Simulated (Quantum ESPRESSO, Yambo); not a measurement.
# Excitons of LiBr (Fm-3m) on ever denser meshes, part 2 of 2

Aim: the absorption spectrum of LiBr (Fm-3m) with electron-hole interaction, and what each part of the kernel does.

Quantum ESPRESSO 7.5 and Yambo 5.3.0; PBE and many-body steps on it, plane waves. Known limits of the many-body steps: not at the basis limit; no spin-orbit coupling; bindings not settled in the k mesh.

So far. Step 9 (Finite momentum (q 3)): The lowest state lies at 7.449 eV. Step 12 (Empty states on the mesh, 8×8×8 mesh, 53 bands): On this mesh the gap is 4.938 eV.

**15. Empty states on the mesh, 12×12×12 mesh, 53 bands**

This step: Quantum ESPRESSO 7.5; DFT, PBE, plane waves, norm-conserving pseudopotentials.

pw.in reads:

```
&control
  calculation = 'nscf'
  prefix = 'x'
  outdir = 'o'
  pseudo_dir = 'pseudo'
/
&system
  ibrav = 0
  nat = 2
  ntyp = 2
  ecutwfc = 76.0
  nbnd = 53
  force_symmorphic = .true.
/
&electrons
  conv_thr = 1e-9
  electron_maxstep = 80
  diago_full_acc = .true.
  diago_thr_init = 5e-6
/
ATOMIC_SPECIES
  Li 6.94 Li.upf
  Br 79.904 Br.upf
CELL_PARAMETERS angstrom
  0.0000000000 2.7506500000 2.7506500000
  2.7506500000 0.0000000000 2.7506500000
  2.7506500000 2.7506500000 0.0000000000
ATOMIC_POSITIONS crystal
  Li 0.0000000000 0.0000000000 0.0000000000
  Br 0.5000000000 0.5000000000 0.5000000000
K_POINTS automatic
  12 12 12 0 0 0
```

Command:

```bash
> OMP_NUM_THREADS=1 mpirun -n 4 pw.x -nk 4 -in pw.in > pw.out
```

Wall time 8.1 s (4 MPI ranks of AMD EPYC 9R45, shared host); peak memory 0.29 GiB.

Numbers from this step:

| Quantity | Value |
| --- | --- |
| gap | 4.933 eV |
| k of the valence top | 0, 0.0833, -0.0833 |
| k of the conduction bottom | 0, 0, 0 |
| least direct gap | 4.938 eV |
| k points computed | 72 |
| lowest point of the top converged band, above the valence top | 51.0483 eV |

On this mesh the gap is 4.933 eV.

**16. Conversion and set-up**

This step: Yambo 5.3.0; conversion and set-up on PBE, plane waves, norm-conserving pseudopotentials.

Command:

```bash
> (cd o/x.save; p2y > p2y.log; mv SAVE ../..); yambo > setup.log
```

**17. k mesh (12×12×12)**

This step: Bethe-Salpeter equation on PBE with a scissors shift, plane waves, norm-conserving pseudopotentials.

bse13.in reads:

```
optics
bss
bse
em1s
dipoles
rim_cut
RandQpts= 1000000
RandGvec= 1 RL
Chimod= "HARTREE"
BSKmod= "SEX"
BSEmod= "resonant"
BSSmod= "d"
BSENGexx= 30 Ry
BSENGBlk= 4 Ry
% BSEQptR
 1 | 1 |
%
% BSEBands
 9 | 12 |
%
% BEnRange
 0 | 11 | eV
%
% BDmRange
 0.1 | 0.1 | eV
%
BEnSteps= 111
% BLongDir
 1 | 0 | 0 |
%
% BndsRnXs
 1 | 53 |
%
NGsBlkXs= 4 Ry
% LongDrXs
 1 | 1 | 1 |
%
% KfnQP_E
 2.957 | 1.0 | 1.0 |
%
WRbsWF
```

Command:

```bash
> OMP_NUM_THREADS=1 mpirun -n 4 yambo -F bse13.in -J bse13 -C bse13 > bse13.log
```

Numbers from this step:

```yaml
transitions_in_the_window: 6912
direct_gap_of_the_transition_levels: 7.895 eV
lowest_state: 7.526 eV
first_strong_exciton_over_a_fiftieth_of_the_strongest_listed: 7.526 eV
binding_of_the_lowest_state_below_the_direct_gap: 0.3687 eV
coulomb_term_of_one_mesh_cell: 0.3127 eV
```

The binding is 1.2 times the screened Coulomb term of one mesh cell (0.31 eV), so it is not shown settled.

The lowest state lies at 7.526 eV, 0.369 eV under the direct gap.

The window of bands is narrower than in the first exciton run, so this row is not like for like with it.

The program warns that the window of bands cuts a degenerate level, which breaks the symmetry of states and spectrum.

**18. The runs together**

| run | mesh | transitions | broadening (eV) | direct gap (eV) | lowest state (eV) | binding (eV) | mesh cell's term (eV) | tallest peak (eV) | height |
| --- | --- | --- | --- | --- | --- | --- | --- | --- | --- |
| excitons | 6×6×6 | 3888 | 0.1 | 7.895 | 7.255 | 0.640 | 0.622 | 7.80 | 22.5 |
| triplet (no exchange term) | 6×6×6 | 3240 | 0.1 | 7.895 | 7.194 | 0.701 | 0.622 | - | - |
| beyond Tamm-Dancoff | 6×6×6 | 1944 | 0.1 | 7.895 | 7.259 | 0.636 | 0.622 | 7.80 | 20.3 |
| finite momentum (q 2) | 6×6×6 | 2592 | 0.1 | - | 7.325 | - | - | 7.90 | 14.2 |
| finite momentum (q 3) | 6×6×6 | 2592 | 0.1 | - | 7.449 | - | - | 10.40 | 9.75 |
| RPA with local fields (no direct term) | 6×6×6 | 3888 | 0.1 | 7.895 | - | - | - | 10.50 | 8.97 |
| k mesh (8×8×8) | 8×8×8 | 7680 | 0.1 | 7.895 | - | - | - | 7.70 | 14.7 |
| k mesh (12×12×12) | 12×12×12 | 6912 | 0.1 | 7.895 | 7.526 | 0.369 | 0.313 | 8.10 | 11.8 |

**19. Outcome**

```
excitons                               : lowest state 7.255 eV (not settled in the k mesh)
triplet (no exchange term)             : lowest state 7.194 eV (not settled in the k mesh)
beyond Tamm-Dancoff                    : lowest state 7.259 eV (not settled in the k mesh)
finite momentum (q 2)                  : lowest state 7.325 eV (not settled in the k mesh)
finite momentum (q 3)                  : lowest state 7.449 eV (not settled in the k mesh)
RPA with local fields (no direct term) : tallest peak 10.5 eV
k mesh (8×8×8)                         : tallest peak 7.7 eV
k mesh (12×12×12)                      : lowest state 7.526 eV (not settled in the k mesh)
```

In words: On the 6×6×6 mesh the lowest exciton lies at 7.255 eV, 0.640 eV below the direct gap; one cell of the mesh carries a screened Coulomb term of 0.62 eV, so this binding is not shown settled. Triplet (no exchange term), against «excitons (6×6×6)»: the lowest state moves by −0.061 eV (keys changed: BSEBands, BSENGexx, BEnSteps, BEnRange and the band window). Triplets are dark. Beyond Tamm-Dancoff, against «excitons (6×6×6)»: the lowest state stays within 0.01 eV (keys changed: BSEBands, BSEmod, BEnSteps, BEnRange and the band window). Finite momentum (q 2), against «excitons (6×6×6)»: the lowest state moves by +0.070 eV (keys changed: BSEBands, BSEQptR, BEnSteps, BEnRange and the band window). Finite momentum (q 3), against «excitons (6×6×6)»: the lowest state moves by +0.194 eV (keys changed: BSEBands, BSEQptR, BEnSteps, BEnRange and the band window). RPA with local fields (no direct term), against «excitons (6×6×6)»: the tallest peak goes from 7.80 eV to 10.50 eV (keys changed: BSKmod, BSSmod and BSHayTrs). k mesh (8×8×8), against «excitons (6×6×6)»: the tallest peak goes from 7.80 eV to 7.70 eV (keys changed: BndsRnXs, NGsBlkXs, BSEBands, BSENGBlk, BSSmod, BEnSteps, BEnRange, BSHayTrs, the mesh and the band window). k mesh (12×12×12), against «k mesh (8×8×8)»: the tallest peak goes from 7.70 eV to 8.10 eV (keys changed: BSEBands, BSSmod, BEnSteps, BEnRange, BSHayTrs, the mesh and the band window). A rigid shift treats all transitions alike. In the G0W0 table the openings from the upper filled bands to the empty bands at the same k run from +2.96 to +3.58 eV (median +3.27), where the shift is +2.96 eV, so peaks stand off by such differences. Lines within a few meV of each other can be one level split by numerical noise, or distinct levels. Screening is static and electronic alone, and only transitions inside the band window count. The many-body steps are scalar-relativistic: spin-orbit coupling is not in them.

[Paths, hosts, dates, memory and timing lines, banners, echoed tables and standing remarks are left out of the program output.]

[Logs are printed without paths, hosts, clocks, repeated set-up lines and the standing remarks that a program may print on its own settings, such as how far it seeks lower states.]

[Runs of the session that timed out or met a known fault of the program may be left out.]

[Hosts, paths, dates, database ids (printed as entryN), source tags and the programs' standing remarks are cut or masked in the printed files.]
